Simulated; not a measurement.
# Charge state 0 of B_N in Si3N4 (P6_3/m), part 2 of 2

One charge state (0) of a substitutional impurity in Si3N4 (P6_3/m), run in a cell of 126 host atoms with 1 N taken out and 1 B put in.

Plane-wave PAW DFT, PBEsol; relaxation and single points of a defect supercell.

So far: Starting point; Relaxation, PBEsol.

### 3. Levels and charges at this geometry

Level of this step: plane-wave PAW DFT, PBEsol; single point of a neutral defect supercell on the structure relaxed with PBEsol; PAW set soft_1.

Defect states can disperse in a cell of this size, so the energy is taken again at a 2×2×2 shifted mesh, on the relaxed structure. This run also reports how far each state near the gap is spread.

The sampling is now a 2×2×2 shifted mesh.

q0.point/input.yaml reads:

```yaml
crystal:
  checkpoint: "../q0.relax.run"
  host: checkpoint
basis:
  ecutwfc: 420
  xc_grid: 2
hamiltonian:
  xc: pbesol
  pseudopotentials: { kind: paw, paw: { folder: soft_1 }, xc_functional: pbe }
kpoints:
  mp_grid: { grid: [2, 2, 2], shift: [0.5, 0.5, 0.5] }
scf:
  occupations: { method: fermi_dirac, width: 0.01 }
  max_iter: 80
output:
  forces: true
  eigenvalues: true
  charged_corrections:
    epsilon: [4.29, 4.29, 4.37]
    static_epsilon: [8.29, 8.29, 8.25]
    defect_position: [0.576408, 0.453208, 0.583333]
  eigenstates: { localisation: true }
  populations: true
  band_densities: [{ bands: [v1, v1] }, { bands: [c1, c1] }]
  write_density: true
  write_potential: true
  volumetric_format: npy
  elf: true
checkpoint:
  read: "../q0.relax.run"
  write: "../q0.point.run"
  compress: false
  write_wavefunctions: false
  write_every: 100000
```

Launch:

```console
> dft run input.yaml --threads 4 --pin off --max-ram 15073MiB --backend cpu --events-out ev --progress --plain --runs-dir out
```

Numbers of over 12 decimals in the logs are rounded to 6 here.

The log of the run:

```text
[...]
crystal.checkpoint: the structure is that of <dir>, a `relax` run, at its step 7: its result, under pbesol at a charge of 0 e; 126 atoms read, 0 with a starting moment; crystal.structure_sha256 for this input is
[...]
Crystal: 126 atoms, lattice volume = 1318.628 Å³
Basis set: ecut = 420 eV, 25805 PW (Γ), exchange–correlation on 180×180×120 points (8 copies of the dense FFT grid, shifted against one another)
Bands: 413, of which v1, the nominal top of the filled ones, is band 287 counted from 1 (286 counted from 0)
Symmetry: 1 space group operations
[...]
k-points: 4 of 8 (time reversal used)
[...]
SCF iter   4: F=-60733.297324 eV  HF=-60733.297324 eV  |F-HF|=2.38e-8  |Δ(HF+E_count)|=   3.19e-8  Δρ=1.97e-6  dr2=6.54e-8  ethr=1.74e-11  ⟨swp⟩=11.5  Hψ=12003  notcnv=0
SCF 1 converged in 4 iterations: F = -60733.297324 eV  dr2 = 6.54e-8
[...]
SCF converged after 4 iterations
Free energy (F): -60733.297324 eV
[...]
Internal energy: -60733.297324 eV  (E = F + TS)
E sigma→0 (E₀):  -60733.297324 eV
Fermi energy:    8.876769 eV
[...]
--- Forces (eV/Å), atoms counted from 1 ---
  atom   1  Si    -0.00557441     0.00600095    -0.00205705
  atom   2  Si     0.00632597    -0.00432872    -0.00458551
  [... 53 atoms left out ...]
  atom  56  Si    -0.00447995     0.00705703     0.00014649
  [... 2 atoms left out ...]
  atom  59  Si     0.00646839     0.00274141     0.00495640
  [... 2 atoms left out ...]
  atom  62  N     -0.01573122    -0.02047395    -0.00119607
  [... 11 atoms left out ...]
  atom  74  N      0.00653544    -0.00134104     0.00448064
  [... 6 atoms left out ...]
  atom  81  N     -0.00412221    -0.00183778     0.00068448
  [... 1 atom left out ...]
  atom  83  B      0.00605835    -0.01049380    -0.00123069
  [... 17 atoms left out ...]
  atom 101  Si     0.00614713     0.00050161    -0.00463862
  [... 6 atoms left out ...]
  atom 108  N     -0.00808318     0.00381861     0.00862652
  [... 7 atoms left out ...]
  atom 116  N      0.00503746     0.00425775    -0.00518239
  [... 6 atoms left out ...]
  atom 123  N      0.00093287    -0.00200771    -0.00161025
  [... 3 atoms left out ...]
  max |Σ_I F_I| component: 4.79e-5 eV/Å
--- Band table (eV) ---
[...]
[... further k-points left out ...]
--- Löwdin populations: 126 sites ---
  site symbol       q [e]
     0     Si      2.6419
     1     Si      2.6467
  [... 53 atoms left out ...]
    55     Si      2.8010
  [... 2 atoms left out ...]
    58     Si      2.8027
  [... 2 atoms left out ...]
    61      N      5.9059
  [... 11 atoms left out ...]
    73      N      5.8860
  [... 6 atoms left out ...]
    80      N      5.8862
  [... 1 atom left out ...]
    82      B      3.6373
  [... 17 atoms left out ...]
   100     Si      2.8027
  [... 6 atoms left out ...]
   107      N      5.9049
  [... 7 atoms left out ...]
   115      N      5.8860
  [... 6 atoms left out ...]
   122      N      5.8862
  [... 3 atoms left out ...]
  spilling = 0.014053 (of n_electrons = 574.000000)
--- Band densities, each state counted as filled ---
  window                                       electrons  max residual (eV)  cut levels
  bands: [v1, v1]                               2.000000             1.4e-9           0
  bands: [c1, c1]                               2.000000             7.5e-5           0
```

Elapsed: 3.9 min, on 4 threads of Arm Neoverse V1, shared host; peak memory 8.8 GiB; 15 min of CPU time.

Reading the cycles: dr2 is the Hartree energy of the density residual (eV), the measure of convergence; HF is the Harris–Foulkes estimate of the energy, which meets the free energy F at convergence.

Under PBEsol at a 2×2×2 shifted mesh the largest force component on this structure is 0.02 eV/Å.

From eigenstates.tsv, first k-point; energies on the run's zero. The participation number counts the atoms that a state is spread over, of 126; bands count from 0.

```csv
spin,band,energy (eV),occupation,participation,largest share on,share
both,281,7.643,2.00,24.0,N20,0.11
both,282,7.713,2.00,38.2,N64,0.06
both,283,7.779,2.00,62.0,N22,0.03
both,284,7.833,2.00,50.8,N65,0.05
both,285,7.924,2.00,25.1,B83,0.14
both,286,8.036,2.00,13.5,B83,0.15
both,287,9.689,0.00,3.3,B83,0.54
both,288,12.651,0.00,108.1,Si5,0.02
both,289,12.691,0.00,106.6,Si11,0.02
both,290,12.721,0.00,106.8,Si48,0.02
both,291,12.948,0.00,94.7,Si15,0.02
```

Under PBEsol at the first k-point of a 2×2×2 shifted mesh, the highest filled state is spread over 14 of 126 atoms, and the lowest empty one, 1.65 eV above it, is spread over 3 of 126 atoms.

Valence electrons by atom (Löwdin), nearest atoms first, with the excess over far atoms of the same element, which can also hold differences between inequivalent host sites (the log counts sites from 0):

```csv
atom,distance from the centre (Å),electrons,excess
B83,0.10,3.637,-
Si101,1.85,2.803,0.159
Si59,1.86,2.803,0.159
Si56,1.93,2.801,0.158
N123,2.85,5.886,-0.019
N81,2.86,5.886,-0.019
N116,2.89,5.886,-0.019
N74,2.90,5.886,-0.019
```

Smooth density of the highest filled band in the ab plane at fractional z = 0.583, through the centre, with atoms of Si and N and B within 0.45 Å of it.

Ten steps, logarithmic in the rise over the least value, from '0' (0.00 × 1e-2 Å⁻³) to '9' (3.49 × 1e-2 Å⁻³), each cell a mean:
```
0000000000000000000000134310000000000
0000000000000000000000000000000000000
0000000000000000000000000000000000000
1000000011100000000000000000000002221
0000000133100000001213310001100244311
0000000123200000023556310122102452000
2210000111000000123333112332101210001
7420000000000000000001234432000000014
5200000000000000000002233310000000034
0000000000000000000001111111000000001
0000000000000000000001355531000000000
0000000021000000001126887531000000000
0000000121000000024579986410000000100
0000001220000100257898653100001222200
0000001100013430478874110000001211000
0000000012478751477631000000000000000
0000000134677631232100000000000000000
0000001244433211100000000000000000000
0000000111000000000000000000000000000
0000000000000000000123210000000001100
0000000023200000001243100000000012210
0000002233100000001341000000000013310
0000013200000000001210001210000011000
0000011000000000000000025520000000000
```
Columns run along a (13.2 Å), rows up along b (13.2 Å). Atoms in or near the plane, at fractional coordinates: Si at (0.02, 0.81), Si at (0.35, 0.47), Si at (0.69, 0.14), Si at (0.19, 0.21), Si at (0.53, 0.88), Si at (0.86, 0.55), Si at (0.12, 0.65), Si at (0.44, 0.30), Si at (0.79, 0.98), N at (0.00, 0.67), N at (0.32, 0.33), N at (0.67, 0.00), N at (0.21, 0.46), N at (0.55, 0.12) and more.

Smooth density of the lowest empty band in the ab plane at fractional z = 0.583, through the centre, with atoms of Si and N and B within 0.45 Å of it.

Ten steps, logarithmic in the rise over the least value, from '0' (0.00 Å⁻³) to '9' (0.51 Å⁻³), each cell a mean:
```
0000000000000000000000000000000000000
0000000000000000000000000000000000000
0000000000000000000000000000000000000
0000000000000000000000000000000000000
0000000000000000000000000000000000000
0000000000000000000101000000000120000
0000000000000000000100000000000000000
0000000000000000000000000000000000000
0000000000000000000000000000000000000
0000000000000000000123321000000000000
0000000000000000002456541111000000000
0000000000000000135788634431000000000
0000000000000001357998776531000000000
0000000000000002467779986421000000000
0000000000001201343478764210000000000
0000000000013420114566432100000000000
0000000012323320024443210000000000000
0000000122101110001111000000000000000
0000000011000000000000000000000000000
0000000000000000000000000000000000000
0000000000000000000000000000000000000
0000000000000000000000000000000000000
0000000000000000000000000000000000000
0000000000000000000000000000000000000
```
Columns run along a (13.2 Å), rows up along b (13.2 Å). Atoms in or near the plane, at fractional coordinates: Si at (0.02, 0.81), Si at (0.35, 0.47), Si at (0.69, 0.14), Si at (0.19, 0.21), Si at (0.53, 0.88), Si at (0.86, 0.55), Si at (0.12, 0.65), Si at (0.44, 0.30), Si at (0.79, 0.98), N at (0.00, 0.67), N at (0.32, 0.33), N at (0.67, 0.00), N at (0.21, 0.46), N at (0.55, 0.12) and more.

Valence density in the ab plane at fractional z = 0.583, through the centre, with atoms of Si and N and B within 0.45 Å of it. It is the smooth field of the valence electrons, not physical close to the nuclei.

Values in e/Å³, 13 rows by 16 columns, each cell a mean:
```
0.0 0.1 0.1 0.1 0.1 0.1 0.1 0.1 0.2 0.8 1.9 0.8 0.2 0.2 0.1 0.0
0.2 0.2 0.1 0.1 0.4 0.2 0.1 0.2 0.2 0.4 0.2 0.1 0.2 0.2 0.5 0.3
0.2 0.2 0.2 1.8 2.3 0.3 0.1 0.3 1.5 1.5 0.2 0.1 0.2 1.5 2.8 0.8
1.6 0.5 0.5 1.4 0.5 0.0 0.0 0.5 2.2 0.9 0.1 0.1 0.2 0.9 0.6 0.7
2.1 0.5 0.2 0.2 0.0 0.0 0.0 0.2 0.2 0.1 0.1 0.1 0.1 0.1 0.3 2.1
0.2 0.2 0.2 0.1 0.2 0.1 0.2 0.1 0.1 0.1 0.2 0.1 0.2 0.2 0.4 0.5
0.1 0.1 0.4 2.1 1.3 0.3 0.2 0.1 0.2 0.6 0.4 0.1 0.2 0.5 1.2 0.3
0.1 0.1 0.9 1.9 0.6 0.7 0.4 0.3 0.8 0.3 0.1 0.0 0.2 2.0 2.4 0.3
0.1 0.1 0.1 0.2 1.3 2.9 0.8 0.4 0.4 0.1 0.0 0.0 0.2 0.5 0.3 0.1
0.1 0.1 0.2 0.4 1.1 0.8 0.3 0.2 0.1 0.1 0.1 0.1 0.1 0.1 0.1 0.1
0.2 0.2 0.3 0.5 0.4 0.1 0.1 0.1 0.7 1.1 0.4 0.2 0.2 0.1 0.8 0.9
0.1 0.1 0.8 2.8 1.0 0.1 0.1 0.5 2.6 1.7 0.4 0.4 0.2 0.8 2.8 1.0
0.0 0.1 0.8 1.2 0.2 0.1 0.1 0.2 0.4 0.3 1.9 1.8 0.4 0.6 0.5 0.1
```
Columns run along a (13.2 Å), rows up along b (13.2 Å). Atoms in or near the plane, at fractional coordinates: Si at (0.02, 0.81), Si at (0.35, 0.47), Si at (0.69, 0.14), Si at (0.19, 0.21), Si at (0.53, 0.88), Si at (0.86, 0.55), Si at (0.12, 0.65), Si at (0.44, 0.30), Si at (0.79, 0.98), N at (0.00, 0.67), N at (0.32, 0.33), N at (0.67, 0.00), N at (0.21, 0.46), N at (0.55, 0.12) and more.

From the caveats of place-levels on the PBEsol run of this state at a 2×2×2 shifted mesh, each cut to its opening words:

- charge 0: its displacements don't fall off away from the defect: farther atoms stand 0.013 Å off the host's places

### 4. Outcome

```yaml
charge: 0
total_moment: none, the run has no spin polarisation
energy_gained_in_the_first_finished_relaxation_of_this_state_as_set_up: 6.07 eV, from the randomly displaced start
largest_displacement_from_the_ideal_sites: 0.20 Å
neighbours_of_b83: Si 1.88, Si 1.88, Si 1.89, N 2.82, N 2.90, N 2.90, N 2.92, N 2.92, N 2.93, N 2.93 Å
move_of_b83_off_its_site: 0.11 Å
highest_filled_state_at_the_first_k_point: spread over 14 of 126 atoms
lowest_empty_state_at_the_first_k_point: 1.65 eV above it, spread over 3 of 126 atoms
```

At charge 0 the cell relaxes by 6.07 eV from its start (a figure that depends in part on that start) in its first finished relaxation; after the last one (PBEsol) atoms stand up to 0.20 Å from the ideal sites; at the first k-point the highest filled state is spread over 14 of 126 atoms and the lowest empty one lies 1.65 eV above it. place-levels (PBEsol) holds charge 0 at 0 μB (lowest) and 2 μB (1.37 eV over the lowest), and puts (+1/0) at 0.00 eV (with band filling) and (0/−1) at 1.75 eV above the valence top, with a gap of 4.19 eV. The energy fell by 6.065 eV from the randomly displaced start; against the sites as typed, Si56 ends farthest off, by 0.20 Å, once the mean shift is taken out. Limits: the images are only 8.7 Å apart; PBEsol makes the gap too small and tends to spread out bound carriers.

[Logs are printed without paths, hosts, clocks, repeated set-up lines and the standing remarks that a program may print on its own settings, such as how far it seeks lower states.]

[Hosts, paths, dates, database ids (printed as entryN), source tags and the programs' standing remarks are cut or masked in the printed files.]

[A defect's name tells the site on which it was built; relaxed atoms can leave that site.]

[For some hosts the program warned that the k-mesh of the response run may be too coarse for force constants and the static dielectric constant; such warnings are not shown here.]
